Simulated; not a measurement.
# O_Br (0) in a 60-atom cell of Na3BrO (Pm-3m), part 2 of 2

One charge state (0) of a antisite in Na3BrO (Pm-3m), run in a cell of 60 host atoms with 1 Br taken out and 1 O put in.

Plane-wave PAW DFT, PBEsol; relaxation and single points of a defect supercell.

So far: The structure; Relaxation, PBEsol.

## Step 2: Relaxation, PBEsol (continued)

Level of this step: plane-wave PAW DFT, PBEsol; relaxation of all atoms of a defect supercell.

Step by step:

```csv
step,energy less that of the first step (eV),largest force component (eV/Å)
1,0.0000,0.3937
2,-0.3867,0.2148
3,-0.5026,0.1682
4,-0.5548,0.1730
5,-0.6100,0.0945
6,-0.6594,0.1197
7,-0.6844,0.1874
8,-0.7171,0.0346
9,-0.7171,0.0343
10,-0.7238,0.0567
11,-0.7284,0.0151
12,-0.7284,0.0151
13,-0.7267,0.0427
14,-0.7287,0.0174
```

Relaxation step 13 was tried and not accepted.

The atoms that moved most (Å, from the sites as typed, ahead of the random displacement, the mean shift of all atoms taken out):

```csv
atom,dx,dy,dz,length
O57,0.003,-0.616,-0.654,0.898
Na24,-0.393,0.209,-0.020,0.446
Na53,0.391,0.197,-0.022,0.438
Na35,0.340,-0.021,0.210,0.401
Na36,-0.330,-0.010,0.204,0.388
Na3,-0.026,0.079,0.112,0.140
Na18,-0.026,0.005,-0.130,0.133
Na48,0.007,0.075,0.104,0.128
```

The largest force component ends at 0.0174 eV/Å, within the tolerance of 0.02 eV/Å. The energy fell by 0.73 eV, counted from the randomly displaced start.

Neighbours of O57 at the end:

```csv
atom,distance (Å)
Na32,2.387
Na24,2.451
Na53,2.464
Na35,2.465
Na36,2.474
O15,3.259
O44,3.266
Na33,3.338
```

## Step 3: Single point on the relaxed structure

Defect states can disperse in a cell of this size, so the energy is taken again at a 2×2×2 shifted mesh, on the relaxed structure. This run also reports how far each state near the gap is spread, and the spin density at the nuclei.

The sampling is now a 2×2×2 shifted mesh.

File q0_M1.point/input.yaml:

```yaml
crystal:
  checkpoint: "../q0_M1.relax.run"
  host: checkpoint
basis:
  ecutwfc: 420
  xc_grid: 2
hamiltonian:
  xc: pbesol
kpoints:
  mp_grid: { grid: [2, 2, 2], shift: [0.5, 0.5, 0.5] }
magnetization:
  spin_polarized: true
  initial_magnetization: 1
  spin_locking: { lock_magnetization: hard }
scf:
  occupations: { method: fermi_dirac, width: 0.01 }
  max_iter: 60
output:
  forces: true
  eigenvalues: true
  charged_corrections:
    epsilon: 3.26
    static_epsilon: 9.4
    defect_position: [0.666667, 0.666667, 0.5]
  eigenstates: { localisation: true }
  populations: true
  efg: {}
  band_densities: [{ bands: [v1, v1] }, { bands: [c1, c1] }]
  write_density: true
  write_potential: true
  volumetric_format: npy
checkpoint:
  read: "../q0_M1.relax.run"
  write: "../q0_M1.point.run"
  compress: false
  write_wavefunctions: false
  write_every: 100000
```

Started as:

```
> dft run input.yaml --threads 4 --pin off --max-ram 7536MiB --backend cpu --events-out ev --progress --plain --runs-dir out
```

Numbers of over 12 decimals in the logs are rounded to 6 here.

What it wrote:

```text
[...]
crystal.checkpoint: the structure is that of <dir>, a `relax` run, at its step 14: its result, under pbesol at a charge of 0 e; 60 atoms read, 0 with a starting moment; crystal.structure_sha256 for this input is
[...]
Crystal: 60 atoms, lattice volume = 1124.429 Å³
Basis set: ecut = 420 eV, 22007 PW (Γ), exchange–correlation on 144×180×128 points (8 copies of the dense FFT grid, shifted against one another)
Bands: 300, of which v1, the nominal top of the filled ones, is band 240 counted from 1 (239 counted from 0)
Symmetry: 1 space group operations
[...]
k-points: 4 of 8 (time reversal used)
[...]
Stability of the state it starts from, as read at its close in the collinear treatment: not read negative (Ritz values of 1 − χ₀K, real part plus size of imaginary part, from 0.53 to 0.58, by its mixing steps under no symmetry); [...]
Starting moments: Σ|m| = 1 μB on 60 of 60 sites; this step starts from the density that it was given
[...]
iter 1 solved again at ethr=7.30e-7 eV; its pass at ethr=3.10e-3 eV (dr2=3.50e-3 eV) is discarded
[...]
SCF iter  14: F=-90570.907166 eV  HF=-90570.907166 eV  |F-HF|=2.18e-10  |Δ(HF+E_count)|=   2.58e-9  Δρ=2.31e-7 (↑9.60e-8 ↓2.31e-7)  dr2=5.35e-10  dr2_m=1.91e-10  M=1.000 μB ∫|m|=1.157 μB  ethr=8.68e-12  ⟨swp⟩=7.0  Hψ=9090  notcnv=0
SCF 1 converged in 14 iterations: F = -90570.907166 eV  dr2 = 5.35e-10
[...]
SCF converged after 14 iterations
[...]
Magnetization: 1.0000 μB (240.0000 up, 239.0000 down)
Absolute magnetization: 1.1582 μB (∫|ρ↑−ρ↓|, with the PAW one-centre terms)
[...]
Per-site moments (μB) at R_I (Å): [(2.9867376626523775e-5, 0.942115), (1.0828768977310886e-5, 0.938668), (0.000836531, 0.928724), [... 57 left out ...]
Free energy (F): -90570.907166 eV
[...]
Internal energy: -90570.907048 eV  (E = F + TS)
E sigma→0 (E₀):  -90570.907107 eV
Entropy (-TS):   -0.000118 eV (-0.002 meV/atom)
Fermi energy:    3.424619 (↑ 4.562660, ↓ 3.424618) eV
[...]
--- Forces (eV/Å), atoms counted from 1 ---
  atom   1  Na    -0.00182723     0.00284597    -0.00453143
  atom   2  Na     0.00289229    -0.00196212     0.00099174
  [... 21 atoms left out ...]
  atom  24  Na     0.00584133     0.00559687    -0.00490280
  [... 8 atoms left out ...]
  atom  33  Na    -0.00111353    -0.01135167    -0.00332219
  [... 1 atom left out ...]
  atom  35  Na     0.00847768     0.00269863    -0.00612417
  atom  36  Na    -0.00524877     0.00089139    -0.00488072
  [... 10 atoms left out ...]
  atom  47  Na    -0.00615473     0.00490435     0.01686912
  [... 2 atoms left out ...]
  atom  50  Na     0.00365687    -0.00863926     0.00243068
  atom  51  Na     0.00059720     0.00410694     0.00190973
  atom  52  Na     0.00312864    -0.00468261     0.00133848
  atom  53  Na    -0.00562246     0.00308516     0.00369522
  [... 3 atoms left out ...]
  atom  57  O     -0.00253327     0.00456044    -0.00267700
  [... 3 atoms left out ...]
  max |Σ_I F_I| component: 9.26e-6 eV/Å
--- PAW observables at the nuclei: V_zz in 10²¹ V/m², potentials from the cell's mean, atoms counted from 1 ---
  [... 46 lines on atoms farther from the defect left out ...]
  atom  24  Na V_zz =    -2.855152   η = 0.6439   by run symmetry: allowed
            electrostatic potential = -976.581952 V   contact ρ = 5876.861197 e/Å³   contact ρ_s (e/Å³): all electrons -0.069624, valence -0.068091
  [... 16 lines on atoms farther from the defect left out ...]
  atom  33  Na V_zz =    -4.210620   η = 0.0154   by run symmetry: allowed
[...]
atom  35  Na V_zz =    -2.935245   η = 0.6236   by run symmetry: allowed
[...]
atom  36  Na V_zz =    -2.923988   η = 0.5919   by run symmetry: allowed
[...]
atom  47  Na V_zz =    -4.269960   η = 0.0231   by run symmetry: allowed
[...]
atom  50  Na V_zz =    -4.242729   η = 0.0822   by run symmetry: allowed
[...]
atom  51  Na V_zz =    -4.193296   η = 0.0826   by run symmetry: allowed
[...]
atom  52  Na V_zz =    -4.249035   η = 0.0819   by run symmetry: allowed
[...]
atom  53  Na V_zz =    -2.903432   η = 0.6297   by run symmetry: allowed
[...]
atom  57  O  V_zz =   +15.472564   η = 0.0753   by run symmetry: allowed
[...]
--- Band table (eV; the first three rows and the last of 8) ---
[...]
[... further k-points left out ...]
--- Löwdin populations: 60 sites ---
  site symbol       q [e]    m [muB]
     0     Na      8.3381    -0.0001
     1     Na      8.3365    -0.0003
  [... 21 atoms left out ...]
    23     Na      8.3193    -0.0056
  [... 8 atoms left out ...]
    32     Na      8.3266    -0.0027
  [... 1 atom left out ...]
    34     Na      8.3188    -0.0055
    35     Na      8.3193    -0.0056
  [... 10 atoms left out ...]
    46     Na      8.3269    -0.0024
  [... 2 atoms left out ...]
    49     Na      8.3275    -0.0026
    50     Na      8.3280    -0.0026
    51     Na      8.3276    -0.0025
    52     Na      8.3194    -0.0056
  [... 3 atoms left out ...]
    56      O      6.9406     0.6055
  [... 3 atoms left out ...]
  spilling = 0.004473 (of n_electrons = 479.000000)
--- Band densities, each state counted as filled ---
  window                                       electrons  max residual (eV)  cut levels
  bands: [v1, v1]                    1.000000 + 1.000000             3.4e-6           0
  bands: [c1, c1]                    1.000000 + 1.000000             5.8e-5           0
```

Run time: 4.5 min. Hardware: 4 threads of Arm Neoverse V2, shared host; peak memory 6.1 GiB; 17 min of CPU time.

Under PBEsol at a 2×2×2 shifted mesh the largest force component on this structure is 0.02 eV/Å.

States next to the filling edge at the first k-point, on the run's own zero (eigenstates.tsv). The participation number counts the atoms that a state is spread over, of 60; bands count from 0.

```csv
spin,band,energy (eV),occupation,participation,largest share on,share
down,233,3.196,1.00,12.1,O14,0.15
down,234,3.201,1.00,13.3,O28,0.13
down,235,3.207,1.00,8.5,O28,0.20
down,236,3.251,1.00,10.3,O28,0.21
down,237,3.264,1.00,13.9,O28,0.13
down,238,3.356,1.00,5.5,O57,0.28
down,239,3.490,0.00,3.2,O57,0.52
down,240,6.084,0.00,55.5,O57,0.03
down,241,6.628,0.00,55.6,O57,0.03
down,242,7.035,0.00,52.4,O57,0.03
down,243,7.291,0.00,48.8,Na52,0.04
up,234,3.159,1.00,13.3,O29,0.14
up,235,3.167,1.00,9.7,O14,0.20
up,236,3.187,1.00,10.8,O14,0.15
up,237,3.200,1.00,7.4,O28,0.22
up,238,3.240,1.00,10.8,O28,0.20
up,239,3.251,1.00,8.0,O28,0.22
up,240,6.059,0.00,54.4,Na48,0.03
up,241,6.613,0.00,55.0,O57,0.03
up,242,7.016,0.00,50.8,O57,0.03
up,243,7.269,0.00,48.1,Na52,0.04
up,244,7.611,0.00,46.9,Br27,0.04
```

Under PBEsol at the first k-point of a 2×2×2 shifted mesh, the highest filled state is spin down, spread over 6 of 60 atoms, and the lowest empty one, 0.13 eV above it, is spin down, spread over 3 of 60 atoms.

Valence electrons by atom (Löwdin), nearest atoms first, with the excess over far atoms of the same element, which can also hold differences between inequivalent host sites (the log counts sites from 0):

```csv
atom,distance from the centre (Å),electrons,excess
O57,0.91,6.941,-0.326
Na24,2.79,8.319,-0.017
Na53,2.80,8.319,-0.017
Na35,2.83,8.319,-0.017
Na36,2.84,8.319,-0.017
Na33,3.23,8.327,-0.010
Na50,3.25,8.327,-0.009
Na52,3.26,8.328,-0.009
```

The largest moments in the atoms' spheres: O57 0.54, O15 0.15, O44 0.15, O43 0.02, O59 0.02, O30 0.02 μB.

Isotropic hyperfine couplings from the contact spin densities (Fermi contact term with core polarisation, no dipolar part), the largest:

```csv
atom,isotope,distance from the centre (Å),contact spin density (e/Å³),A (MHz)
Na32,23Na,3.29,-0.172,-30.1
O57,17O,0.91,0.142,-12.8
Na24,23Na,2.79,-0.0696,-12.2
Na35,23Na,2.83,-0.0690,-12.1
Na53,23Na,2.80,-0.0689,-12.1
Na36,23Na,2.84,-0.0687,-12.0
Br42,79Br,4.48,-0.0698,-11.6
Br26,79Br,4.61,-0.0556,-9.3
Br55,79Br,4.50,-0.0380,-6.3
Br40,79Br,6.41,-0.0301,-5.0
```

Spin density in the bc plane at fractional x = 0.667, through the centre, with atoms of Na and Br and O within 0.45 Å of it.

Ten even steps from '0' (0.00 e/Å³) to '9' (0.38 e/Å³), each cell a mean:
```
000000000000000000000000000000000000
000000000000000000000000000000000000
000000000000000000000000000000000000
000000000000000000000000000000000000
000000000000000000000000000000000000
000000000000000000000000000000000000
000000000000000000000000000000000000
000000000000000000000000000000000000
000000000000000000000000000000000000
000000000000000000000000000000000000
000000000000000000000000000000000000
000000000000000000000012100000000000
000000000000000000000059510000000000
000000000000000000000038410000000000
000000000000000000000000000000000000
000000000000000000000000000000000000
000000000000000220000000000000000000
000000000000024651000000000000000000
000000000000026220000000000000000000
000000000000011000000000000000000000
000000000000000000000000000000000000
000000000000000000000000000000000000
000000000000000000000000000000000000
000000000000000000000000000000000000
```
Columns run along b (12.8 Å), rows up along c (9.1 Å). Atoms in or near the plane, at fractional coordinates: Na at (0.41, 0.00), Br at (0.17, 0.00), O at (0.42, 0.25), Na at (0.45, 0.50), Br at (0.16, 0.50), O at (0.42, 0.75), Na at (0.91, 0.00), Br at (0.67, 0.99), O at (0.91, 0.25), Na at (0.92, 0.50), O at (0.62, 0.43), O at (0.92, 0.75).

Valence density in the bc plane at fractional x = 0.667, through the centre, with atoms of Na and Br and O within 0.45 Å of it. It is the smooth field of the valence electrons, not physical close to the nuclei.

Ten steps, logarithmic in the rise over the least value, from '0' (0 e/Å³) to '9' (18 e/Å³), each cell a mean:
```
001343343200158962001343243210048861
001234433100024520001234443100013420
000122221000001110000123321100011110
000001110000012321000011110000123321
100000000000135653100000000000146652
100000000000247764100000000001257763
100000000000246763100000000000246753
000000000000124542100000000000124432
000012211000012211000000000000012211
000123332100001121000000000000002220
001244443100002575200010000000026762
001342233200003898301222100000048984
001343343200003797311355310000037973
001234432100001353112466420000013431
000122221000001111001355310000011110
000001110000112321001222210000123321
100000000000135642100011000000146652
100000000000257763100000000001257763
100000000000246763100000000000246753
000000000000134532100000000000124432
000011211000012211000011111000011210
000123332100012210000123332100012210
001234443200036741001234443100037751
001343133210169972001343233210169972
```
Columns run along b (12.8 Å), rows up along c (9.1 Å). Atoms in or near the plane, at fractional coordinates: Na at (0.41, 0.00), Br at (0.17, 0.00), O at (0.42, 0.25), Na at (0.45, 0.50), Br at (0.16, 0.50), O at (0.42, 0.75), Na at (0.91, 0.00), Br at (0.67, 0.99), O at (0.91, 0.25), Na at (0.92, 0.50), O at (0.62, 0.43), O at (0.92, 0.75).

Electrostatic potential energy in the bc plane at fractional x = 0.667, through the centre, with atoms of Na and Br and O within 0.45 Å of it. With pseudopotentials it is smooth inside the atoms' cores, unlike the true potential.

Values in eV, 13 rows by 16 columns, each cell a mean:
```
  6  -2 -50 -31   5   2 -31 -11   6  -3 -53 -34   5   3 -27  -9
  7   6   0   3   7   7   5   7   7   6  -2   2   7   7   6   7
  8   6   7   7   7   8 -17  -6   8   6   7   7   7   8 -21  -5
  8   6   7   7   6   7 -28 -14   8   6   7   6   7   7 -30  -9
  7   6   4   5   7   8   6   6   7   7   8   7   7   8   5   7
  6   0 -39 -19   6   7  -1 -15   4   8   9   8   7   4 -15  -9
  5  -9 -64 -41   5   6 -16 -52   0   5  -2   9   7   3 -44 -30
  6   3 -22  -8   7   7   2  -5   6  -2 -18   8   8   6  -2   0
  8   7   6   6   7   8   1   5   8   7   7   8   7   8  -2   5
  8   6   7   7   6   6 -35 -14   7   6   8   7   6   6 -37 -13
  8   7   7   7   7   8 -10   1   8   6   7   7   7   8  -7   3
  7   5  -9  -2   7   6   2   5   7   5  -5   0   7   6   1   4
  5  -5 -60 -39   5   1 -43 -16   5  -4 -57 -38   5   1 -46 -19
```
Columns run along b (12.8 Å; values clipped at the 3rd and 97th percentile), rows up along c (9.1 Å). Atoms in or near the plane, at fractional coordinates: Na at (0.41, 0.00), Br at (0.17, 0.00), O at (0.42, 0.25), Na at (0.45, 0.50), Br at (0.16, 0.50), O at (0.42, 0.75), Na at (0.91, 0.00), Br at (0.67, 0.99), O at (0.91, 0.25), Na at (0.92, 0.50), O at (0.62, 0.43), O at (0.92, 0.75).

## Step 4: Results

- charge: 0
- total moment: 1.00 μB, locked in the input
- energy gained in the first finished relaxation of this state as set up: 0.73 eV, from the randomly displaced start
- largest displacement from the ideal sites: 0.90 Å
- neighbours of O57: Na 2.39, Na 2.45, Na 2.46, Na 2.46, Na 2.47, O 3.26, O 3.27 Å
- move of O57 off its site: 0.90 Å
- highest filled state at the first k-point: spin down, spread over 6 of 60 atoms
- lowest empty state at the first k-point: 0.13 eV above it, spin down, spread over 3 of 60 atoms
- largest moment in an atom's sphere: 0.54 μB on O57
- largest contact hyperfine coupling: -30 MHz (23Na, Na32)

At charge 0 the cell relaxes by 0.73 eV from its start (a figure that depends in part on that start) in its first finished relaxation; after the last one (PBEsol) atoms stand up to 0.90 Å from the ideal sites; at the first k-point the highest filled state is spread over 6 of 60 atoms and the lowest empty one lies 0.13 eV above it. place-levels (PBEsol) holds charge 0 at 1 μB, and puts (0/−1) at 0.47 eV above the valence top, with a gap of 1.94 eV. The energy fell by 0.729 eV from the randomly displaced start; against the sites as typed, O57 ends farthest off, by 0.90 Å, once the mean shift is taken out. O57 ends 0.91 Å from where it was put, so the defect's name tells the start alone. What this leaves open: PBEsol makes the gap too small and tends to spread out bound carriers.

[Logs are printed without paths, hosts, clocks, repeated set-up lines and the standing remarks that a program may print on its own settings, such as how far it seeks lower states.]

[Hosts, paths, dates, database ids (printed as entryN), source tags and the programs' standing remarks are cut or masked in the printed files.]

[A defect's name tells the site on which it was built; relaxed atoms can leave that site.]

[For some hosts the program warned that the k-mesh of the response run may be too coarse for force constants and the static dielectric constant; such warnings are not shown here.]
